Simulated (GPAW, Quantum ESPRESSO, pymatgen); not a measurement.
**VPt3: is the PBEsol cell converged?**

The experiment: a structure determination of VPt3 (Metallurgical Transactions 4 455 1973; from the Crystallography Open Database) gives coordinates of symmetry Pm-3m and, in the standard setting, a = 3.8790 Å; the temperature isn't stated. Of 1 other database entry left by a screen for date, conditions and known doubts (one for each paper, copies merged, outliers from papers on other subjects dropped), 1 agrees within 0.3 % on the edges; its volume differs by -0.7 %. The database also has entries of this formula in I4/mmm, which weren't examined. The calculations give a static lattice, without the thermal and zero-point expansion that the measured cell holds, so a cell somewhat smaller than measured can be the better one. Before PBEsol is judged against this, how far do numerical settings move its result?

Calculated with Quantum ESPRESSO 7.5; plane-wave DFT, scalar-relativistic, without spin-orbit coupling; levels PBEsol, program as each step says.

This is a report of a sequence of runs, with most program output left out.

## Step 1: Starting point

Symmetry: Pm-3m, No. 221, cubic system. Conventional cell: a = 3.879 Å, b = 3.879 Å, c = 3.879 Å, α = 90.00°, β = 90.00°, γ = 90.00°. Nearest to V lie 12 Pt at 2.74 Å. Nearest to Pt lie 4 V at 2.74 Å and 8 Pt at 2.74 Å. Farther neighbours are not listed.

Structure file:

```cif
data_structure
_symmetry_space_group_name_H-M 'P 1'
_symmetry_Int_Tables_number 1
_cell_length_a 3.8790
_cell_length_b 3.8790
_cell_length_c 3.8790
_cell_angle_alpha 90.000
_cell_angle_beta 90.000
_cell_angle_gamma 90.000
_cell_volume 58.37
loop_
_atom_site_label
_atom_site_type_symbol
_atom_site_fract_x
_atom_site_fract_y
_atom_site_fract_z
_atom_site_occupancy
V1 V 0.00000 0.00000 0.00000 1
Pt2 Pt 0.00000 0.50000 0.50000 1
Pt3 Pt 0.50000 0.00000 0.50000 1
Pt4 Pt 0.50000 0.50000 0.00000 1
```

## Step 2: PBEsol, the base run (Quantum ESPRESSO, GBRV 1.5 ultrasoft)

PBEsol is the base level; it sets the cell against which the other runs are read. The cutoff is 544 eV.

Input file pw.in:

```
&control
  calculation = 'vc-relax'
  pseudo_dir = './'
  outdir = './tmp'
  disk_io = 'none'
  tstress = .true.
  tprnfor = .true.
  forc_conv_thr = 3.89e-04
  etot_conv_thr = 1.0e-4
  nstep = 60
/
&system
  ibrav = 0
  nat = 4
  ntyp = 2
  ecutwfc = 40
  ecutrho = 240
  occupations = 'smearing'
  smearing = 'fd'
  degauss = 0.00367
  nspin = 2
  starting_magnetization(1) = 0.40
/
&electrons
  conv_thr = 2.0e-08
  mixing_beta = 0.4
  electron_maxstep = 120
/
&ions
/
&cell
  press_conv_thr = 0.15
/
ATOMIC_SPECIES
  V 50.941 v_pbesol_v1.4.uspp.F.UPF
  Pt 195.084 pt_pbesol_v1.4.uspp.F.UPF
CELL_PARAMETERS angstrom
  3.87900000 0.00000000 0.00000000
  0.00000000 3.87900000 0.00000000
  0.00000000 0.00000000 3.87900000
ATOMIC_POSITIONS crystal
  V 0.00000000 0.00000000 0.00000000
  Pt 0.00000000 0.50000000 0.50000000
  Pt 0.50000000 0.00000000 0.50000000
  Pt 0.50000000 0.50000000 0.00000000
K_POINTS automatic
  9 9 9 0 0 0
```

Started as:

```
> OMP_NUM_THREADS=1 mpirun -n 4 pw.x -nk 4 -in pw.in > pw.x.log
```

It took 1.9 min on 4 MPI ranks of Arm Neoverse V1, shared host; peak memory 0.45 GiB; 7.7 min of CPU time.

Step by step:

```tsv
step	energy less that of the first step (eV)	largest force (eV/Å)	volume (Å³)
1	0.0000	0.0000	58.37
2	-0.0059	0.0000	57.42
3	-0.0069	0.0000	57.69
4	-0.0069	0.0000	57.68
5	-0.0034	0.0000	57.68
```

```tsv
conventional cell, symmetrised	before	after	change
a (Å)	3.879	3.864	-0.4 %
b (Å)	3.879	3.864	-0.4 %
c (Å)	3.879	3.864	-0.4 %
volume (Å³/atom)	14.59	14.42	-1.2 %
```

Final coordinates:

```
V Pt
1.0
     3.86374    0.00000    0.00000
     0.00000    3.86374    0.00000
     0.00000    0.00000    3.86374
V Pt
1 3
Direct
  0.00000 0.00000 0.00000
  0.00000 0.50000 0.50000
  0.50000 0.00000 0.50000
  0.50000 0.50000 0.00000
```

Quantum ESPRESSO ends a cell relaxation with one calculation on a basis chosen anew, whose energy isn't comparable with those of the walk. The program keeps the symmetry of the start, so no distortion to lower symmetry was tested.

Conventional cell: a = 3.8637 Å (-0.39 %); volume 14.420 Å³ an atom; total moment 1.26 μB a primitive cell.

PBEsol: volume error -1.2 %.

## Step 3: PBEsol, k-mesh 4×4×4

This run takes the base input with another k-mesh, to see whether the cell has converged in Brillouin-zone sampling.

Changes to pw.in since step 2:

```diff
@@ -46,2 +46,2 @@
 K_POINTS automatic
-  9 9 9 0 0 0
+  4 4 4 0 0 0
```

It took 44 s on 4 MPI ranks; peak memory 0.41 GiB.

Conventional cell: a = 3.8632 Å (-0.41 %); volume 14.413 Å³ an atom; total moment 1.35 μB a primitive cell.

PBEsol, k-mesh 4×4×4: volume error -1.2 %, against -1.2 % for PBEsol; the edges move by 0.02 % at most.

## Step 4: PBEsol, cutoff 735 eV

This run takes the base input with another plane-wave cutoff, for wavefunctions and density alike. Stress converges more slowly with the basis than energy does, so cells feel a low cutoff first.

Changes to pw.in since step 3:

```diff
@@ -15,4 +15,4 @@
   ntyp = 2
-  ecutwfc = 40
-  ecutrho = 240
+  ecutwfc = 54
+  ecutrho = 324
   occupations = 'smearing'
@@ -46,2 +46,2 @@
 K_POINTS automatic
-  4 4 4 0 0 0
+  9 9 9 0 0 0
```

Elapsed: 3.2 min, on 4 MPI ranks; peak memory 0.56 GiB; 13 min of CPU time.

Conventional cell: a = 3.8669 Å (-0.31 %); volume 14.455 Å³ an atom; total moment 1.26 μB a primitive cell.

PBEsol, cutoff 735 eV: volume error -0.9 %, against -1.2 % for PBEsol; the edges move by 0.08 % at most.

## Step 5: PBEsol, k-mesh 7×7×7

Changes to pw.in since step 4:

```diff
@@ -15,4 +15,4 @@
   ntyp = 2
-  ecutwfc = 54
-  ecutrho = 324
+  ecutwfc = 40
+  ecutrho = 240
   occupations = 'smearing'
@@ -46,2 +46,2 @@
 K_POINTS automatic
-  9 9 9 0 0 0
+  7 7 7 0 0 0
```

Wall time 70 s (4 MPI ranks); peak memory 0.43 GiB.

Conventional cell: a = 3.8640 Å (-0.39 %); volume 14.423 Å³ an atom; total moment 1.28 μB a primitive cell.

PBEsol, k-mesh 7×7×7: volume error -1.2 %, against -1.2 % for PBEsol; the edges move by 0.01 % at most.

## Step 6: PBEsol, k-mesh 12×12×12

Changes to pw.in since step 5:

```diff
@@ -46,2 +46,2 @@
 K_POINTS automatic
-  7 7 7 0 0 0
+  12 12 12 0 0 0
```

The job ended after 4.1 min (4 MPI ranks; peak memory 0.54 GiB).

Conventional cell: a = 3.8639 Å (-0.39 %); volume 14.421 Å³ an atom; total moment 1.29 μB a primitive cell.

PBEsol, k-mesh 12×12×12: volume error -1.2 %, against -1.2 % for PBEsol; the edges move by 0.00 % at most.

## Step 7: PBEsol (QE, PseudoDojo)

Quantum ESPRESSO runs PBEsol again with another set of potentials, PseudoDojo 0.4.1 norm-conserving, and a cutoff of 1143 eV that wasn't tested.

Changes to pw.in since step 6:

```diff
@@ -15,4 +15,4 @@
   ntyp = 2
-  ecutwfc = 40
-  ecutrho = 240
+  ecutwfc = 84
+  ecutrho = 336
   occupations = 'smearing'
@@ -34,4 +34,4 @@
 ATOMIC_SPECIES
-  V 50.941 v_pbesol_v1.4.uspp.F.UPF
-  Pt 195.084 pt_pbesol_v1.4.uspp.F.UPF
+  V 50.941 V.upf
+  Pt 195.084 Pt.upf
 CELL_PARAMETERS angstrom
@@ -46,2 +46,2 @@
 K_POINTS automatic
-  12 12 12 0 0 0
+  9 9 9 0 0 0
```

Run time: 6.4 min. Hardware: 4 MPI ranks; peak memory 0.64 GiB.

Conventional cell: a = 3.8685 Å (-0.27 %); volume 14.474 Å³ an atom; total moment 1.27 μB a primitive cell.

PBEsol (QE, PseudoDojo): volume error -0.8 %, against -1.2 % for PBEsol; the edges move by 0.12 % at most.

## Step 8: All runs together

```tsv
run	Δa (%)	ΔV (%)	wall time
PBEsol	-0.39	-1.2	1.9 min
PBEsol, k-mesh 4×4×4	-0.41	-1.2	44 s
PBEsol, cutoff 735 eV	-0.31	-0.9	3.2 min
PBEsol, k-mesh 7×7×7	-0.39	-1.2	70 s
PBEsol, k-mesh 12×12×12	-0.39	-1.2	4.1 min
PBEsol (QE, PseudoDojo)	-0.27	-0.8	6.4 min
```

Quantum ESPRESSO times are on 4 MPI ranks of Arm Neoverse V1, shared host.

## Step 9: What came out

| Property | Result |
| --- | --- |
| measured volume | 14.591 Å³ an atom |
| PBEsol, base settings | 14.420 Å³ an atom (-1.2 %) |
| range over the runs of the table | -1.2 to -0.8 % |

**Reading.** Among the runs of the table, settings and potentials move the PBEsol volume by 0.4 points at most (PBEsol (QE, PseudoDojo)) and single edges by 0.12 %, against a volume error of -1.2 % in the base run. A denser mesh and a higher cutoff move no edge by more than 0.09 %. With other potentials the volume differs by +0.4 points (PBEsol (QE, PseudoDojo)); their own cutoffs and meshes weren't tested, so this compares set-ups and not programs. Thermal and zero-point motion add to the measured volume, from a few tenths of a percent in stiff or open networks to a few percent in soft salts, soft metals and crystals of the lightest elements. A static lattice lacks it, so the fair target lies below the measured volume, by an amount that wasn't calculated. The other entries differ from the reference by up to 0.7 % in volume. All magnetic runs start ferromagnetic and no other order was tried. Where the real compound is an antiferromagnet or a paramagnet, as most 3d oxides, halides and chalcogenides are, the errors mix the functional with the wrong order and are no fair test of it. No run shown here has spin-orbit coupling, which can matter for elements this heavy. The series held 10 more runs that this account leaves out, of which 2 used unsound settings on purpose. Their results may lie outside the ranges given here.

[Logs are printed without paths, hosts, clocks, repeated set-up lines and the standing remarks that a program may print on its own settings, such as how far it seeks lower states.]

[Hosts, paths, dates, database ids (printed as entryN), source tags and the programs' standing remarks are cut or masked in the printed files.]

[Quantum ESPRESSO's closing line is left out.]
